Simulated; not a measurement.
# Cost against accuracy in the optics of SrGe2N2 (model structure)

How far do the settings move the optical read-outs of SrGe2N2 (model structure)? The structure is a model built here, which may or may not match a known phase.

Program: an electronic-structure code. Level of theory: DFT, PBE, plane-wave PAW, default files, scalar-relativistic, independent-particle optical response without local fields. Results are calculated unless marked as measured.

### 1. Set-up

The cell holds 5 atoms: 1 Sr, 2 Ge and 2 N. Cell: a = 3.316 Å, b = 3.316 Å, c = 34.551 Å, α = 90.0°, β = 90.0°, γ = 120.0°. All Pb replaced by Ge in a single layer of SrPb2N2. Vacuum lies along c. The height across the vacuum is the one that the program set for its solve, not the one typed.

### 2. Relaxation

The structure was built or cut out here, so it is relaxed before any spectrum is computed.

This step: DFT, PBE, plane-wave PAW, default files, scalar-relativistic, relaxation.

The input, input.yaml:

```yaml
crystal:
  lattice:
    - [3.31588164, 0.0, 0.0]
    - [-1.65794083, 2.87163774, 0.0]
    - [0.0, 0.0, 21.80736046]
  atoms:
    - { symbol: Sr, position: [0.66666667, 0.33333333, 0.5] }
    - { symbol: Ge, position: [0.0, 0.0, 0.37675559] }
    - { symbol: Ge, position: [0.33333333, 0.66666667, 0.62324441] }
    - { symbol: "N", position: [0.0, 0.0, 0.5693764] }
    - { symbol: "N", position: [0.33333333, 0.66666667, 0.4306236] }
  periodic: [true, true, false]
kpoints:
  mp_grid: { grid: [9, 9, 1] }
scf:
  occupations: { method: fermi_dirac, width: 0.05 }
hamiltonian:
  xc: pbe
  pseudopotentials: { kind: paw }
output:
  forces: true
  stress: true
relax:
  f_tol: 0.02
  max_steps: 50
  cell: {}
```

Launch:

```console
$ dft run input.yaml --threads 4 --pin off --max-ram 8192MiB --backend cpu --events-out ev --progress --plain --runs-dir out
```

Numbers of over 12 decimals in the logs are rounded to 6 here.

Log:

```text
[...]
cell:  # Å, volume = 322.7660 Å³
    - [3.284363, 5.718623218909308e-9, 0]
    - [-1.642181, 2.844342, 0]
    - [0, 0, 34.550541]
  atoms:
    - { symbol: Sr, position: [0.666667, 0.333333, 0.315586] }
    - { symbol: Ge, position: [-8.310378598972251e-18, -2.240579172276388e-17, 0.233715] }
    - { symbol: Ge, position: [0.333333, 0.666667, 0.397457] }
    - { symbol: N, position: [-5.913337595486661e-18, -2.4802832711791532e-17, 0.366059] }
    - { symbol: N, position: [0.333333, 0.666667, 0.265113] }
[key lines of the parts left out:]
SCF converged after 8 iterations
Free energy (F): -12902.518805 eV
Fermi energy:    -4.801312 eV
P = ½ c Tr σ = -0.0279 N/m
```

The job ended after 12 s (4 threads of Arm Neoverse V2, shared host; peak memory 0.68 GiB).

With the open boundary the program solves in a cell lengthened to 34.6 Å along the normal; volumes below are of that cell.

Step by step:

| step | energy less that of the first step (eV) | largest force component (eV/Å) | volume (Å³) |
| --- | --- | --- | --- |
| 1 | 0.0000 | 2.0604 | 328.99 |
| 2 | -0.3626 | 0.2277 | 332.67 |
| 3 | -0.3427 | 0.7613 | 318.99 |
| 4 | -0.3944 | 0.0769 | 321.96 |
| 5 | -0.3946 | 0.0177 | 322.90 |
| 6 | -0.3947 | 0.0007 | 322.77 |
| 7* | -0.3927 | 0.0007 | 322.77 |

Relaxation steps marked * repeat the geometry before them on a plane-wave basis chosen anew for their cell, so energy and pressure can jump there. Relaxation step 3 was tried and not accepted.

The run keeps the 12 symmetry operations that it works with, so distortions that break them were not tested.

| cell as run | before | after | change |
| --- | --- | --- | --- |
| a (Å) | 3.316 | 3.284 | -1.0 % |
| b (Å) | 3.316 | 3.284 | -1.0 % |

The atoms that moved most (Å, along periodic axes as changes of fractional coordinates times the final cell, across vacuum about the mean position):

| atom | dx | dy | dz | length |
| --- | --- | --- | --- | --- |
| N4 | 0.000 | 0.000 | 0.231 | 0.231 |
| N5 | 0.000 | 0.000 | -0.231 | 0.231 |
| Ge2 | 0.000 | 0.000 | -0.141 | 0.141 |
| Ge3 | 0.000 | 0.000 | 0.141 | 0.141 |

The relaxed structure:

```
Sr Ge N
1.0
     3.28436    0.00000    0.00000
    -1.64218    2.84434    0.00000
     0.00000    0.00000   34.55054
Sr Ge N
1 2 2
Direct
  0.66667 0.33333 0.31559
  0.00000 0.00000 0.23372
  0.33333 0.66667 0.39746
  0.00000 0.00000 0.36606
  0.33333 0.66667 0.26511
```

The relaxation ends with a largest force component of 6.9e-4 eV/Å.

### 3. Spectrum

With the density converged, the vertical transitions are summed over the zone.

This step: DFT, PBE, plane-wave PAW, default files, scalar-relativistic, independent-particle optical response without local fields.

The input, input.yaml:

```yaml
crystal:
  lattice:
    - [3.2843628751, 5.7e-09, 0.0]
    - [-1.6421814425, 2.8443416822, 0.0]
    - [0.0, 0.0, 20.66]
  atoms:
    - { symbol: Sr, position: [0.6666666667, 0.3333333333, 0.5] }
    - { symbol: Ge, position: [0.0, 0.0, 0.363083812] }
    - { symbol: Ge, position: [0.3333333333, 0.6666666667, 0.636916188] }
    - { symbol: "N", position: [0.0, 0.0, 0.584407828] }
    - { symbol: "N", position: [0.3333333333, 0.6666666667, 0.415592172] }
kpoints:
  mp_grid: { grid: [9, 9, 1] }
scf:
  occupations: { method: fixed }
hamiltonian:
  xc: pbe
  pseudopotentials: { kind: paw }
output:
  optics:
    e_range: [0, 15]
    de: 0.05
    sigma: 0.15
    nscf_kmesh: { grid: [15, 15, 1] }
    bands: { spectra_wanted_up_to: 15 }
```

Log:

```text
[...]
Crystal: 5 atoms, lattice volume = 193.003 Å³
Basis set: ecut = 420 eV, 3837 PW (Γ)
Bands: 29, of which v1, the nominal top of the filled ones, is band 24 counted from 1 (23 counted from 0)
[...]
k-points: 12 of 81
[...]
SCF 1 converged in 11 iterations: F = -12902.518761 eV  dr2 = 2.10e-12
[...]
SCF converged after 11 iterations
Free energy (F): -12902.518761 eV
[...]
Fermi energy:    0.685026 eV
[...]
(head of the table of spectra)
# eps_inf(xx yy zz) = 4.662034 4.662034 3.652836
# eps_inf_bands = all
# eps_inf_summed_bands(xx yy zz) = 4.630423 4.630423 3.620669
# eps_inf_completed(xx yy zz) = 4.662034 4.662034 3.652836
# k_sum = mesh_cells
# eps2_relative_error = 0.0009
# eps_inf_relative_error = 0.0038
# f_sum_n_eff(xx yy zz) = 23.949322 23.949322 23.864301 of n_electrons = 48.000000
# f_sum_n_eff_momentum_only(xx yy zz) = 25.194576 25.194576 25.054376
# n_bands = 72
# n_bands_set_by = photon_energy
# valid_up_to_ev = 21.568435
# evaluated_top_ev = 58.600000
# all_electron_strengths = true
# band_completion = completed
# lanczos_steps = 8
# wanted_up_to_ev = 15.000000
# change_inside_cells = 0.0006 (estimated)
```

The job ended after 23 s (4 threads; peak memory 1.2 GiB).

Read-outs, printed or worked out from the files:

* static polarisability along x: 6.021 Å
* onset (0.5 % absorbance, or the direct gap if higher): 2.523 eV
* strongest absorbance peak: 4.962 eV
* peak absorbance: 26.11 %
* least direct gap on the mesh: 1.952 eV
* bands summed: 72
* spectra valid up to: 21.57 eV
* program's estimate of the k-sum error in Im epsilon: 0.09 %
* electrons in the f-sum: 23.95

The absorbance of the free sheet, E ∥ x or y has structure finer than the step of the table below, so its rows give means over 0.5 eV, whole bins alone (the curve runs from 0 to 15 eV). Peaks (eV: height): 3.85: 22.3, 4.95: 26.1, 5.80: 25.2, 6.60: 23.7.

Absorbance of the free sheet, E ∥ x or y against photon energy; means over each step:

photon energy (eV), absorbance of the free sheet, E ∥ x or y (%) and a bar:
```
      1.5        0.0 
      2.0        0.1 
      2.5        0.9 #
      3.0        9.2 ###########
      3.5       19.9 #########################
      4.0       20.5 #########################
      4.5       17.5 ######################
      5.0       24.2 ##############################
      5.5       22.9 ############################
      6.0       20.7 ##########################
      6.5       19.7 ########################
      7.0       15.4 ###################
      7.5       14.5 ##################
      8.0       11.3 ##############
      8.5        9.7 ############
      9.0        8.6 ###########
      9.5        9.8 ############
     10.0        8.7 ###########
     10.5        5.7 #######
     11.0        4.3 #####
     11.5        4.6 ######
     12.0        5.0 ######
     12.5        4.9 ######
     13.0        5.4 #######
     13.5        4.2 #####
     14.0        4.6 ######
     14.5        4.1 #####
```

### 4. Uniaxial strain, x -2.0 %

How does the response follow a deformation of the cell?

input.yaml: that of step 3 with these lines changed.

```diff
@@ -2,4 +2,4 @@
   lattice:
-    - [3.2843628751, 5.7e-09, 0.0]
-    - [-1.6421814425, 2.8443416822, 0.0]
+    - [3.2186756176, 5.7e-09, 0.0]
+    - [-1.6093378137, 2.8443416822, 0.0]
     - [0.0, 0.0, 20.66]
@@ -23,3 +23,3 @@
     sigma: 0.15
-    nscf_kmesh: { grid: [15, 15, 1] }
+    nscf_kmesh: { grid: [14, 14, 1] }
     bands: { spectra_wanted_up_to: 15 }
```

Log:

```text
[...]
Crystal: 5 atoms, lattice volume = 189.143 Å³
Basis set: ecut = 420 eV, 3773 PW (Γ)
Bands: 29, of which v1, the nominal top of the filled ones, is band 24 counted from 1 (23 counted from 0)
[...]
k-points: 25 of 81
[...]
SCF 1 converged in 11 iterations: F = -12902.502656 eV  dr2 = 2.83e-12
[...]
SCF converged after 11 iterations
Free energy (F): -12902.502656 eV
[...]
Fermi energy:    0.730714 eV
[...]
(head of the table of spectra)
# eps_inf(xx yy zz) = 4.665046 4.683418 3.696625
# eps_inf_bands = all
# eps_inf_summed_bands(xx yy zz) = 4.632528 4.651047 3.663810
# eps_inf_completed(xx yy zz) = 4.665046 4.683418 3.696625
# k_sum = mesh_cells
# eps2_relative_error = 0.0010
# eps_inf_relative_error = 0.0038
# f_sum_n_eff(xx yy zz) = 23.941054 23.940534 23.873425 of n_electrons = 48.000000
# f_sum_n_eff_momentum_only(xx yy zz) = 25.146576 25.169892 25.037342
# n_bands = 71
# n_bands_set_by = photon_energy
# valid_up_to_ev = 21.641534
# evaluated_top_ev = 59.000000
# all_electron_strengths = true
# band_completion = completed
# lanczos_steps = 8
# wanted_up_to_ev = 15.000000
# change_inside_cells = 0.0007 (estimated)
```

It took 41 s on 4 threads; peak memory 1.5 GiB.

Read-outs, printed or worked out from the files:

* static polarisability along x: 6.026 Å
* onset (0.5 % absorbance, or the direct gap if higher): 2.515 eV
* strongest absorbance peak: 5.867 eV
* peak absorbance: 26.33 %
* least direct gap on the mesh: 1.852 eV
* bands summed: 71
* spectra valid up to: 21.64 eV
* program's estimate of the k-sum error in Im epsilon: 0.1 %
* electrons in the f-sum: 23.94

The atoms keep their fractional positions in the strained cell; they aren't relaxed.

The static polarisability hardly moves (6.021 to 6.026 Å), the least direct gap goes from 1.95 to 1.85 eV, the onset goes from 2.52 to 2.51 eV and the strongest peak, at 4.96 eV before, now lies at 5.87 eV (another peak of like height takes the lead), at 1.8 times the base run's time.

### 5. Settings drawn wide

A setting or two is moved away from the usual value to see whether the spectrum cares.

input.yaml: that of step 4 with these lines changed.

```diff
@@ -2,4 +2,4 @@
   lattice:
-    - [3.2186756176, 5.7e-09, 0.0]
-    - [-1.6093378137, 2.8443416822, 0.0]
+    - [3.2843628751, 5.7e-09, 0.0]
+    - [-1.6421814425, 2.8443416822, 0.0]
     - [0.0, 0.0, 20.66]
@@ -15,2 +15,3 @@
   occupations: { method: fixed }
+  eigensolver: { kind: davidson }
 hamiltonian:
@@ -23,3 +24,5 @@
     sigma: 0.15
-    nscf_kmesh: { grid: [14, 14, 1] }
+    nscf_kmesh: { grid: [15, 15, 1] }
     bands: { spectra_wanted_up_to: 15 }
+basis:
+  precision: f64
```

Log:

```text
[...]
Crystal: 5 atoms, lattice volume = 193.003 Å³
Basis set: ecut = 420 eV, 3837 PW (Γ)
Bands: 29, of which v1, the nominal top of the filled ones, is band 24 counted from 1 (23 counted from 0)
[...]
k-points: 12 of 81
[...]
SCF 1 converged in 12 iterations: F = -12902.518761 eV  dr2 = 3.54e-12
[...]
SCF converged after 12 iterations
Free energy (F): -12902.518761 eV
[...]
Fermi energy:    0.685027 eV
[...]
(head of the table of spectra)
# eps_inf(xx yy zz) = 4.662035 4.662035 3.652837
# eps_inf_bands = all
# eps_inf_summed_bands(xx yy zz) = 4.630424 4.630424 3.620670
# eps_inf_completed(xx yy zz) = 4.662035 4.662035 3.652837
# k_sum = mesh_cells
# eps2_relative_error = 0.0009
# eps_inf_relative_error = 0.0038
# f_sum_n_eff(xx yy zz) = 23.949325 23.949325 23.864304 of n_electrons = 48.000000
# f_sum_n_eff_momentum_only(xx yy zz) = 25.194578 25.194578 25.054378
# n_bands = 72
# n_bands_set_by = photon_energy
# valid_up_to_ev = 21.568441
# evaluated_top_ev = 58.600000
# all_electron_strengths = true
# band_completion = completed
# lanczos_steps = 8
# wanted_up_to_ev = 15.000000
# change_inside_cells = 0.0006 (estimated)
```

Elapsed: 22 s, on 4 threads; peak memory 1.2 GiB.

Numbers from this step:

```
static polarisability along x                         : 6.021 Å
onset (0.5 % absorbance, or the direct gap if higher) : 2.523 eV
strongest absorbance peak                             : 4.962 eV
peak absorbance                                       : 26.11 %
least direct gap on the mesh                          : 1.952 eV
bands summed                                          : 72
spectra valid up to                                   : 21.57 eV
program's estimate of the k-sum error in Im epsilon   : 0.09 %
electrons in the f-sum                                : 23.95
```

The absorbance of the free sheet has structure finer than the step of the table below, so its rows give means over 0.5 eV, whole bins alone (the curve runs from 0 to 15 eV). Peaks (eV: height): base run 3.85: 22.3, 4.95: 26.1, 5.80: 25.2, 6.60: 23.7; settings drawn wide 3.85: 22.3, 4.95: 26.1, 5.80: 25.2, 6.60: 23.7.

The runs together. The absorbance of the free sheet by photon energy; means over each step:

| photon energy (eV) | base run (%) | settings drawn wide (%) |
| --- | --- | --- |
| 1.5 | 0.00105 | 0.00105 |
| 2.0 | 0.139 | 0.139 |
| 2.5 | 0.887 | 0.887 |
| 3.0 | 9.24 | 9.24 |
| 3.5 | 19.9 | 19.9 |
| 4.0 | 20.5 | 20.5 |
| 4.5 | 17.5 | 17.5 |
| 5.0 | 24.2 | 24.2 |
| 5.5 | 22.9 | 22.9 |
| 6.0 | 20.7 | 20.7 |
| 6.5 | 19.7 | 19.7 |
| 7.0 | 15.4 | 15.4 |
| 7.5 | 14.5 | 14.5 |
| 8.0 | 11.3 | 11.3 |
| 8.5 | 9.71 | 9.71 |
| 9.0 | 8.62 | 8.62 |
| 9.5 | 9.80 | 9.80 |
| 10.0 | 8.72 | 8.72 |
| 10.5 | 5.70 | 5.70 |
| 11.0 | 4.32 | 4.32 |
| 11.5 | 4.63 | 4.63 |
| 12.0 | 5.02 | 5.02 |
| 12.5 | 4.95 | 4.95 |
| 13.0 | 5.38 | 5.38 |
| 13.5 | 4.18 | 4.18 |
| 14.0 | 4.63 | 4.63 |
| 14.5 | 4.14 | 4.14 |

The static polarisability stays at 6.02 Å, the least direct gap stays at 1.95 eV, the onset stays at 2.52 eV and the strongest peak stays at 4.96 eV, at about the same cost.

### 6. The ladder

Times are for 4 threads of Arm Neoverse V2, shared host. The series side by side:

| no. | run | strongest absorbance peak (eV) | least direct gap on the mesh (eV) | onset (0.5 % absorbance, or the direct gap if higher) (eV) | static polarisability along x (Å) | time | memory (GiB) |
| --- | --- | --- | --- | --- | --- | --- | --- |
| 1 | spectrum | 4.962 | 1.952 | 2.523 | 6.021 | 23 s | 1.2 |
| 2 | uniaxial strain, x -2.0 % | 5.867 | 1.852 | 2.515 | 6.026 | 41 s | 1.5 |
| 3 | settings drawn wide | 4.962 | 1.952 | 2.523 | 6.021 | 22 s | 1.2 |

### 7. Outcome

| Item | Value |
| --- | --- |
| static polarisability along x | 6.02 Å |
| onset (0.5 % absorbance, or the direct gap if higher) | 2.52 eV |
| strongest absorbance peak | 4.96 eV |
| peak absorbance | 26.1 % |

What this shows: The static polarisability changes by under 1 % in “uniaxial strain, x -2.0 %” and “settings drawn wide”. The absorbance passes 0.5 % only at 2.52 eV, 0.57 eV above the least direct gap: the lowest transitions are weak or forbidden for this polarisation, or few states take part. Excitons and phonon-assisted transitions are missing, and so are local fields; PBE gaps are as a rule too small, which pulls the onset down and the polarisability up. In the base run ε includes the program's bounded estimate of what the bands above those summed add. In the base run the cell is 20.7 Å high, and the in-plane polarisability is (ε − 1) times that height over 4π; a run in another cell uses its own height.

[Logs are printed without paths, hosts, clocks, repeated set-up lines and the standing remarks that a program may print on its own settings, such as how far it seeks lower states.]

[Hosts, paths, dates, database ids (printed as entryN), source tags and the programs' standing remarks are cut or masked in the printed files.]
